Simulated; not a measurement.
# Moving the knobs of a GW run on Zr3N4 (R-3m)

A base run on Zr3N4 (R-3m), then changed inputs.

Method: G0W0 on LDA, plane waves, PAW; PAW set soft_1.

**1. Starting point**

Symmetry: R-3m, No. 166, trigonal system. Conventional cell: a = 3.435 Å, b = 3.435 Å, c = 25.352 Å, α = 90.00°, β = 90.00°, γ = 120.00°. Nearest to Zr lie 7 N at 2.05 to 2.60 Å. Nearest to Zr lie 6 N at 2.29 Å. N has 6 Zr at 2.29 to 2.60 Å nearest. N has 4 Zr at 2.05 to 2.28 Å nearest. Farther neighbours and most contacts between anions are not listed.

Coordinates:

```xyz
7
Lattice="1.7177 0.9917 8.4507 -1.7177 0.9917 8.4507 0.0000 -1.9835 8.4507" Properties=species:S:1:pos:R:3 pbc="T T T"
Zr    0.0000    0.0000    5.6270
Zr    0.0000    0.0000   19.7251
Zr    0.0000    0.0000    0.0000
N     0.0000    0.0000   15.7634
N     0.0000    0.0000   22.0041
N     0.0000    0.0000    3.3480
N     0.0000    0.0000    9.5886
```

The cell and positions are those that the Materials Project relaxed with its own functionals (PBE, PBE+U or r2SCAN), kept fixed.

**2. The base run: 4×4×4 mesh, 317 empty bands, screening to 138 eV, PAW set soft_1 files**

G0W0 replaces the xc potential by the self-energy, built once from these orbitals. Only a window of levels is corrected, while the sums run over the empty bands that the input names. This step takes PAW set soft_1 files.

The input, input.yaml:

```yaml
crystal:
  lattice:
    - [1.7177219876, 0.9917272519, 8.4506936434]
    - [-1.7177219876, 0.9917272519, 8.4506936434]
    - [0.0, -1.9834545038, 8.4506936434]
  atoms:
    - { symbol: Zr, position: [0.22195289, 0.22195289, 0.22195289] }
    - { symbol: Zr, position: [0.77804711, 0.77804711, 0.77804711] }
    - { symbol: Zr, position: [0.0, 0.0, 0.0] }
    - { symbol: "N", position: [0.62178125, 0.62178125, 0.62178125] }
    - { symbol: "N", position: [0.86793999, 0.86793999, 0.86793999] }
    - { symbol: "N", position: [0.13206001, 0.13206001, 0.13206001] }
    - { symbol: "N", position: [0.37821875, 0.37821875, 0.37821875] }
kpoints:
  mp_grid: { grid: [4, 4, 4] }
hamiltonian:
  xc: lda
  pseudopotentials: { kind: paw, paw: { folder: soft_1 }, xc_functional: pbe }
scf:
  occupations: { method: fixed }
gw:
  n_empty_bands: 317
  ecut_chi: 138
  qp_bands: [v2, c2]
  qp_kpoints: band_edges
  screening: { model: contour_deformation }
```

Run with:

```sh
> dft run input.yaml --threads 4 --pin off --max-ram 138240MiB --backend cuda --events-out ev --progress --plain --runs-dir out --devices 1 --max-vram 26GiB
```

Numbers of over 12 decimals in the logs are rounded to 6 here.

The log of the run:

```text
GPUs: using 1 of 1 available (devices: 1).
Engine: dft, x86_64-unknown-linux-gnu
Pseudopotentials: kind: paw
Pseudopotential: Zr, paw, valence charge 12, recommended cutoff 420 eV (normal), soft_1/Zr.paw
Pseudopotential: N, paw, valence charge 5, recommended cutoff 420 eV (normal), soft_1/N.paw
Functional definition: SPW92
  exchange = slater_x
  correlation = pw_c
device memory: the entry about to start is reckoned to put 5.3 GiB on a device that reports 68.3 GiB free (of which the cap on the GPU budget leaves the run 26.0 GiB)
GPU FFT provider: cuFFT
GPU libraries: cuBLAS 13.8.2, cuFFT 12.4.0, cuSOLVER 12.3.4
Crystal: 7 atoms, lattice volume = 86.375 Å³
Basis set: ecut = 420 eV, 1709 PW (Γ)
Bands: 35, of which v1, the nominal top of the filled ones, is band 28 counted from 1 (27 counted from 0)
Symmetry: 12 space group operations
Space group: R-3m (ITA 166), of the structure as read, at distance tolerance 4.4e-5 Å
k-points: 13 of 64
Non-local potential: Zr, projectors of the file, l = 0: 3, l = 1: 2, l = 2: 2, l = 3: 1
Non-local potential: N, projectors of the file, l = 0: 2, l = 1: 2, l = 2: 1
PAW form: soft (Blöchl's): semilocal exchange-correlation on the pseudo side does not see the compensation charge
PAW frozen core: Zr, regenerated for the run's functional, and the local potential with it (the file was generated under x = pbe(κ = 0.804, μ = 0.219515), c = pbe(β = 0.066725))
PAW frozen core: N, regenerated for the run's functional, and the local potential with it (the file was generated under x = pbe(κ = 0.804, μ = 0.219515), c = pbe(β = 0.066725))
PAW one-centre angular grid: Zr, 590 points (default); XC on 64 Gauss nodes
PAW one-centre angular grid: N, 110 points (default); XC on 64 Gauss nodes
Initial density: superposition of atomic densities (chi_scale 0.1, normalization cell, long waves kept (reshape's long-wave potential 0.20 eV rms))
Initial wavefunctions: pseudopotential atomic-orbital guess
GPU buffer pool allocated for 216000 grid points (all kernels)
GPU transforms: local potential and band sums: pruned to the plane-wave sphere, on 60×60×60
Functional: x = slater, c = lda
SCF iter   1: F=—  HF=-13741.517583 eV  |F-HF|=—  |Δ(HF+E_count)|=         —  Δρ=8.43e-2  dr2=7.74e0  ethr=3.10e-3  ⟨swp⟩=3.5  Hψ=1578  notcnv=0  defer=46
preconditioner: auto → Resta (q_TF=auto, 2.538 Å⁻¹)  ε∞=3.9  [insulator: Δε(μ)=2.112 eV  Ē_g=16.681 eV  n_scr=30 (ndim 8)  ℏωp=28.3 eV  f_vac=0.000  ε∞_Penn≈3.9]
SCF iter   2: F=—  HF=-13739.822486 eV  |F-HF|=—  |Δ(HF+E_count)|=    1.70e0  Δρ=4.13e-2  dr2=9.23e-1  ethr=3.10e-3  ⟨swp⟩=2.5  Hψ=833  notcnv=0  defer=51
SCF iter   3: F=—  HF=-13739.649159 eV  |F-HF|=—  |Δ(HF+E_count)|=   1.73e-1  Δρ=1.91e-2  dr2=2.38e-1  ethr=1.65e-3  ⟨swp⟩=2.1  Hψ=650  notcnv=0  defer=56
[...]
E_paw        = -9049.069920  (= ΣΔE_a)
  E_vpaw       = -373.417321  (= ΣTr[D̂ρ^β])
  E_aug_tail   = 0.003407  (compensation charges beyond the density's cutoff)
  E_ewald      = -4319.685935
  E_core_change = 1.431377  (= ΣΔE_core)
  E_smearing   = -0.000000  (= −TS)
  E_closure    = -0.000000  (closes the sum)
  Σ components = -13739.591981   (vs F -13739.591981, Δ=0.00e0)
--- Band table (eV; the first three rows and the last of 13) ---
  k-point 0: bands = [... 24 lower, 11.3111, 12.8329, 12.8329, 13.9678, 15.0545, 15.0545, 15.6964, 16.9015, ... 3 higher]
  k-point 1: bands = [... 24 lower, 11.2681, 12.1086, 12.4600, 12.9106, 15.1479, 16.1987, 16.6665, 16.8032, ... 3 higher]
  k-point 2: bands = [... 24 lower, 11.8572, 12.0352, 12.4798, 12.7821, 15.1902, 16.8981, 17.0000, 17.1907, ... 3 higher]
  k-point 12: bands = [... 24 lower, 12.3933, 12.8994, 12.8994, 13.2515, 15.2986, 15.2986, 15.9292, 16.2877, ... 3 higher]
--- G₀W₀: contour deformation, 7 samples at zero and on the imaginary axis and 1 off it, 64 q-points, 317 empty bands' worth ---
  eigenvalues of the whole cell's RPA ε∞ on this k-mesh (on a slab, of 1 + 4πα/V) = 9.5029, 13.4144, 13.4144; static W/v taken at q = 0 is 0.048571
  bands read: the sum over 345 bands ends inside a degenerate multiplet in 2 slots, whose members it reads at an even weight; the widest, k=0: bands 345 to 346 (counted from 1) at 1/2 each
  gw.qp_kpoints: band_edges: 11 of 13 stored k-points solved, in 1 pass; an edge of the gap read off the rows below is read off those points alone
    valence top: of the k-points left out ik 10 came nearest to being solved in a further pass, in band 28 (counted from 1, as in the quasiparticle table): it holds the edge there only if its correction is more favourable than any solved in that band by at least 0.843 eV; those differ by 0.084 eV
    conduction bottom: of the k-points left out ik 10 came nearest to being solved in a further pass, in band 29 (counted from 1, as in the quasiparticle table): it holds the edge there only if its correction is more favourable than any solved in that band by at least 0.559 eV; those differ by 0.144 eV
    ik  band        ε_KS         Σx   Σc(E_QP)       V_xc       Z   E_QP_lin       E_QP  E_QP is
     0    27     12.8329   -20.3735     2.6189   -17.7156  0.7400    12.7940    12.7940  root
     0    28     13.9678   -20.6262     2.3267   -18.3723  0.7434    14.0406    14.0407  root
     0    29     15.0545   -10.4360    -5.2421   -16.4565  0.7755    15.8474    15.8328  root
     0    30     15.0545   -10.4360    -5.2421   -16.4565  0.7755    15.8474    15.8328  root
     1    27     12.4600   -20.1324     2.5304   -17.6111  0.7379    12.4691    12.4691  root
     1    28     12.9106   -20.4636     2.6405   -17.8232  0.7384    12.9106    12.9106  root
     1    29     15.1479   -10.7464    -4.7458   -16.1689  0.7713    15.8344    15.8246  root
     1    30     16.1987   -11.3096    -5.3422   -17.4733  0.7642    17.0388    17.0202  root
[...]
12    27     12.8994   -20.6039     2.6870   -17.8733  0.7396    12.8559    12.8559  root
    12    28     13.2515   -20.4375     2.4591   -18.0108  0.7391    13.2838    13.2838  root
    12    29     15.2986   -10.6594    -5.3531   -16.8063  0.7697    16.1090    16.0924  root
    12    30     15.2986   -10.6594    -5.3531   -16.8063  0.7697    16.1090    16.0924  root
[key lines of the parts left out:]
SCF converged after 9 iterations
Free energy (F): -13739.591981 eV
Fermi energy:    13.967796 eV
```

It took 25 s on 1 × NVIDIA H100 80GB HBM3 (shared by 3 runs) with 4 threads of AMD EPYC 7R13 (Zen 3), shared host; peak memory 1.4 GiB; 34 s of CPU time.

The column dr2 measures how far the density is from self-consistency, as an energy; F and HF (Harris–Foulkes) agree once it is small.

This step gave:

```
bands summed                                 : 345
RPA ε∞ on this mesh (eigenvalues)            : 9.503, 13.41, 13.41
plane waves in the screening matrix          : 329
q-points in the mesh                         : 64
G0W0 gap on the mesh                         : 1.606 eV
k of the valence top                         : 0, 0, 0
k of the conduction bottom                   : 0, -0.5, -0.5
starting gap on the mesh                     : 1.029 eV
Z at the valence top                         : 0.7434
Z at the conduction bottom                   : 0.7697
least direct G0W0 gap on the computed points : 1.792 eV
```

The gap on the mesh goes from 1.03 eV to 1.61 eV, a correction of +0.58 eV. Between the two edge states, bare exchange in place of the xc potential would open the gap by 7.44 eV, and correlation takes back 6.87 eV.

**3. Variant: all filled levels at the zone centre**

Changes to input.yaml since step 2:

```diff
@@ -21,6 +21,6 @@
 gw:
-  n_empty_bands: 317
-  ecut_chi: 138
-  qp_bands: [v2, c2]
-  qp_kpoints: band_edges
+  n_empty_bands: 196
+  ecut_chi: 100
+  qp_bands: [lowest, c2]
+  qp_kpoints: [[0, 0, 0]]
   screening: { model: contour_deformation }
```

The log of the run:

```text
GPUs: using 1 of 1 available (devices: 1).
[...]
GPU FFT provider: cuFFT
GPU libraries: cuBLAS 13.8.2, cuFFT 12.4.0, cuSOLVER 12.3.4
Crystal: 7 atoms, lattice volume = 86.375 Å³
Basis set: ecut = 420 eV, 1709 PW (Γ)
Bands: 35, of which v1, the nominal top of the filled ones, is band 28 counted from 1 (27 counted from 0)
[... 1 set-up line as in the run before ...]
[...]
k-points: 13 of 64
[...]
GPU buffer pool allocated for 216000 grid points (all kernels)
[...]
SCF iter   1: F=—  HF=-13741.517583 eV  |F-HF|=—  |Δ(HF+E_count)|=         —  Δρ=8.43e-2  dr2=7.74e0  ethr=3.10e-3  ⟨swp⟩=3.5  Hψ=1578  notcnv=0  defer=46
[...]
SCF iter   9: F=-13739.591981 eV  HF=-13739.591981 eV  |F-HF|=2.53e-9  |Δ(HF+E_count)|=   1.46e-7  Δρ=4.81e-6  dr2=1.58e-8  ethr=1.79e-10  ⟨swp⟩=9.6  Hψ=1701  notcnv=0
SCF 1 converged in 9 iterations: F = -13739.591981 eV  dr2 = 1.58e-8
[...]
NSCF: frozen V_eff on 13 k-points
[...]
G₀W₀ screening: q 1/13
[... further progress lines ...]
[...]
SCF converged after 9 iterations
Free energy (F): -13739.591981 eV
[...]
Internal energy: -13739.591981 eV  (E = F + TS)
E sigma→0 (E₀):  -13739.591981 eV
Fermi energy:    13.967796 eV
[...]
--- Band table (eV; the first three rows and the last of 13) ---
  k-point 0: bands = [... 24 lower, 11.3111, 12.8329, 12.8329, 13.9678, 15.0545, 15.0545, 15.6964, 16.9015, ... 3 higher]
  k-point 1: bands = [... 24 lower, 11.2681, 12.1086, 12.4600, 12.9106, 15.1479, 16.1987, 16.6665, 16.8032, ... 3 higher]
  k-point 2: bands = [... 24 lower, 11.8572, 12.0352, 12.4798, 12.7821, 15.1902, 16.8981, 17.0000, 17.1907, ... 3 higher]
  k-point 12: bands = [... 24 lower, 12.3933, 12.8994, 12.8994, 13.2515, 15.2986, 15.2986, 15.9292, 16.2877, ... 3 higher]
[...]
`?` marks the rows in doubt; gw_qp.tsv's column doubts and the gw_qp event give each row's grounds
[...]
0     1    -35.2121   -41.8315    12.9331   -28.3393  0.6131   -35.7836   -35.7712  root
     0     2    -34.4557   -41.8446    12.9258   -28.2935  0.6241   -35.0938   -35.0811  root
     0     3    -34.4143   -41.8787    12.9038   -28.3534  0.6278   -35.0477   -35.0358  root
     0     4    -13.4952   -33.0147     7.5074   -24.8748  0.6804   -14.1435   -14.1277  root
     0     5    -13.0525   -33.4255     7.1975   -25.5245  0.6982   -13.7780   -13.7560  root
     0     6    -13.0525   -33.4255     7.1975   -25.5245  0.6982   -13.7780   -13.7560  root
     0     7    -12.9240   -32.9611     7.6296   -24.6283  0.7088   -13.6500   -13.6272  root
     0     8    -12.4424   -33.3056     7.1594   -25.4184  0.7175   -13.1916   -13.1703  root
[...]
0    13     -0.7230   -26.9820     8.9393   -17.6828  0.5887    -1.0858    -1.0830  root ?
[...]
0    27     12.8329   -20.3735     2.8109   -17.7156  0.7429    12.9857    12.9861  root
     0    28     13.9678   -20.6262     2.5355   -18.3723  0.7468    14.2483    14.2494  root
     0    29     15.0545   -10.4360    -5.1305   -16.4565  0.7768    15.9663    15.9445  root
     0    30     15.0545   -10.4360    -5.1305   -16.4565  0.7768    15.9663    15.9445  root
```

The job ended after 19 s (1 × NVIDIA H100 80GB HBM3 (shared by 3 runs) with 4 threads; peak memory 1.2 GiB).

Absolute levels on the run's own zero. QP, by row:

```tsv
k index	band	KS (eV)	Sigma_x (eV)	Sigma_c (eV)	Vxc (eV)	Z	QP linearised (eV)	QP (eV)	source	doubts
0	1	-35.21	-41.83	12.93	-28.34	0.6131	-35.78	-35.77	root	
0	2	-34.46	-41.84	12.93	-28.29	0.6241	-35.09	-35.08	root	
0	3	-34.41	-41.88	12.9	-28.35	0.6278	-35.05	-35.04	root	
0	4	-13.5	-33.01	7.507	-24.87	0.6804	-14.14	-14.13	root	
0	5	-13.05	-33.43	7.197	-25.52	0.6982	-13.78	-13.76	root	
0	6	-13.05	-33.43	7.197	-25.52	0.6982	-13.78	-13.76	root	
0	7	-12.92	-32.96	7.63	-24.63	0.7088	-13.65	-13.63	root	
0	8	-12.44	-33.31	7.159	-25.42	0.7175	-13.19	-13.17	root	
0	9	-12.44	-33.5	7.31	-25.44	0.7439	-13.22	-13.19	root	
0	10	-12.44	-33.5	7.31	-25.44	0.7439	-13.22	-13.19	root	
0	11	-12.38	-33.52	7.26	-25.52	0.7454	-13.16	-13.13	root	
0	12	-12.38	-33.52	7.26	-25.52	0.7454	-13.16	-13.13	root	
0	13	-0.723	-26.98	8.939	-17.68	0.5887	-1.086	-1.083	root	z_under_floor
0	14	0.4008	-27.62	8.572	-18.57	0.6461	-0.0963	-0.083	root	
0	15	0.5673	-27.71	8.343	-18.86	0.6577	0.0445	0.0591	root	
0	16	1.639	-27.9	8.122	-19.21	0.6921	1.057	1.076	root	
0	17	8.517	-20.27	4.325	-15.98	0.7019	8.552	8.552	root	
0	18	9.057	-21.19	4.273	-17.02	0.6919	9.154	9.154	root	
0	19	9.057	-21.19	4.273	-17.02	0.6919	9.154	9.154	root	
0	20	9.787	-21.04	3.916	-17.22	0.7064	9.885	9.885	root	
0	21	9.787	-21.04	3.916	-17.22	0.7064	9.885	9.885	root	
0	22	10.22	-20.17	3.656	-16.6	0.7087	10.3	10.3	root	
0	23	10.4	-20.65	3.52	-17.26	0.7173	10.52	10.52	root	
0	24	10.4	-20.65	3.52	-17.26	0.7173	10.52	10.52	root	
0	25	11.31	-20.07	3.443	-16.67	0.7152	11.35	11.35	root	
0	26	12.83	-20.37	2.811	-17.72	0.7429	12.99	12.99	root	
0	27	12.83	-20.37	2.811	-17.72	0.7429	12.99	12.99	root	
0	28	13.97	-20.63	2.535	-18.37	0.7468	14.25	14.25	root	
0	29	15.05	-10.44	-5.13	-16.46	0.7768	15.97	15.94	root	
0	30	15.05	-10.44	-5.13	-16.46	0.7768	15.97	15.94	root
```

Against the base:

```tsv
setting	base	variant
empty bands	317	196
screening cutoff (eV)	138	100
levels asked	v2 to c2	lowest to c2
points asked	band edges	[[0, 0, 0]]
```

**4. Variant: larger pair-density box**

Changes to input.yaml since step 3:

```diff
@@ -23,4 +23,5 @@
   ecut_chi: 100
-  qp_bands: [lowest, c2]
-  qp_kpoints: [[0, 0, 0]]
+  qp_bands: [v2, c2]
+  qp_kpoints: band_edges
   screening: { model: contour_deformation }
+  ecutfock_ratio: 2
```

The log of the run:

```text
GPUs: using 1 of 1 available (devices: 1).
[...]
GPU FFT provider: cuFFT
GPU libraries: cuBLAS 13.8.2, cuFFT 12.4.0, cuSOLVER 12.3.4
Crystal: 7 atoms, lattice volume = 86.375 Å³
Basis set: ecut = 420 eV, 1709 PW (Γ)
Bands: 35, of which v1, the nominal top of the filled ones, is band 28 counted from 1 (27 counted from 0)
[... 1 set-up line as in the run before ...]
[...]
k-points: 13 of 64
[...]
GPU buffer pool allocated for 216000 grid points (all kernels)
[...]
SCF iter   1: F=—  HF=-13741.517583 eV  |F-HF|=—  |Δ(HF+E_count)|=         —  Δρ=8.43e-2  dr2=7.74e0  ethr=3.10e-3  ⟨swp⟩=3.5  Hψ=1578  notcnv=0  defer=46
[...]
SCF iter   9: F=-13739.591981 eV  HF=-13739.591981 eV  |F-HF|=2.53e-9  |Δ(HF+E_count)|=   1.46e-7  Δρ=4.81e-6  dr2=1.58e-8  ethr=1.79e-10  ⟨swp⟩=9.6  Hψ=1701  notcnv=0
SCF 1 converged in 9 iterations: F = -13739.591981 eV  dr2 = 1.58e-8
[...]
G₀W₀ screening: q 1/13
[... further progress lines ...]
[...]
SCF converged after 9 iterations
Free energy (F): -13739.591981 eV
[...]
Internal energy: -13739.591981 eV  (E = F + TS)
E sigma→0 (E₀):  -13739.591981 eV
Fermi energy:    13.967796 eV
[...]
--- Band table (eV; the first three rows and the last of 13) ---
  k-point 0: bands = [... 24 lower, 11.3111, 12.8329, 12.8329, 13.9678, 15.0545, 15.0545, 15.6964, 16.9015, ... 3 higher]
  k-point 1: bands = [... 24 lower, 11.2681, 12.1086, 12.4600, 12.9106, 15.1479, 16.1987, 16.6665, 16.8032, ... 3 higher]
  k-point 2: bands = [... 24 lower, 11.8572, 12.0352, 12.4798, 12.7821, 15.1902, 16.8981, 17.0000, 17.1907, ... 3 higher]
  k-point 12: bands = [... 24 lower, 12.3933, 12.8994, 12.8994, 13.2515, 15.2986, 15.2986, 15.9292, 16.2877, ... 3 higher]
[...]
0    27     12.8329   -20.3735     2.8109   -17.7156  0.7429    12.9857    12.9861  root
     0    28     13.9678   -20.6262     2.5355   -18.3723  0.7468    14.2483    14.2494  root
     0    29     15.0545   -10.4360    -5.1305   -16.4565  0.7768    15.9663    15.9445  root
     0    30     15.0545   -10.4360    -5.1305   -16.4565  0.7768    15.9663    15.9445  root
     1    27     12.4600   -20.1324     2.7070   -17.6111  0.7409    12.6450    12.6457  root
     1    28     12.9106   -20.4636     2.8289   -17.8232  0.7415    13.0985    13.0991  root
     1    29     15.1479   -10.7464    -4.6233   -16.1689  0.7730    15.9623    15.9472  root
     1    30     16.1987   -11.3096    -5.2124   -17.4733  0.7659    17.1798    17.1500  root
[...]
12    27     12.8994   -20.6039     2.8835   -17.8733  0.7426    13.0520    13.0523  root
    12    28     13.2515   -20.4375     2.6494   -18.0108  0.7424    13.4733    13.4742  root
    12    29     15.2986   -10.6594    -5.2373   -16.8063  0.7712    16.2332    16.2081  root
    12    30     15.2986   -10.6594    -5.2373   -16.8063  0.7712    16.2332    16.2081  root
```

Wall time 19 s (1 × NVIDIA H100 80GB HBM3 (shared by 3 runs) with 4 threads); peak memory 1.2 GiB.

The G0W0 gap on the mesh is 1.524 eV.

Against the base:

```tsv
setting	base	variant
empty bands	317	196
screening cutoff (eV)	138	100
ecutfock ratio	-	2
```

```tsv
quantity	variant	base
starting gap on the mesh	1.029	1.029
G0W0 gap on the mesh	1.524	1.606
least direct G0W0 gap on the computed points	1.695	1.792
Z at the valence top	0.747	0.743
Z at the conduction bottom	0.771	0.770
```

**5. Summary of results**

* base: 1.61 eV, 25 s
* all filled levels at the zone centre: direct gap at the listed points 1.70 eV, 19 s
* larger pair-density box: 1.52 eV, 19 s

What this shows: All filled levels at the zone centre: only the listed points were computed; the least direct gap there is 1.70 eV, with empty bands, screening cutoff, levels asked and points asked changed against the base. Larger pair-density box: the gap moves by −0.08 eV. The variant differs from the base in empty bands, screening cutoff and ecutfock ratio together, so the change can't be laid to one of them. All runs here use a coarse mesh and modest cutoffs; they test settings and are not final values. The many-body steps are scalar-relativistic: spin-orbit coupling is not in them.

[Paths, hosts, dates, memory and timing lines, banners, echoed tables and standing remarks are left out of the program output.]

[Logs are printed without paths, hosts, clocks, repeated set-up lines and the standing remarks that a program may print on its own settings, such as how far it seeks lower states.]

[Runs of the session that timed out or met a known fault of the program may be left out.]

[Cells called generated may have been cut or substituted from an entry of the Crystallography Open Database or the Materials Project.]

[Hosts, paths, dates, database ids (printed as entryN), source tags and the programs' standing remarks are cut or masked in the printed files.]
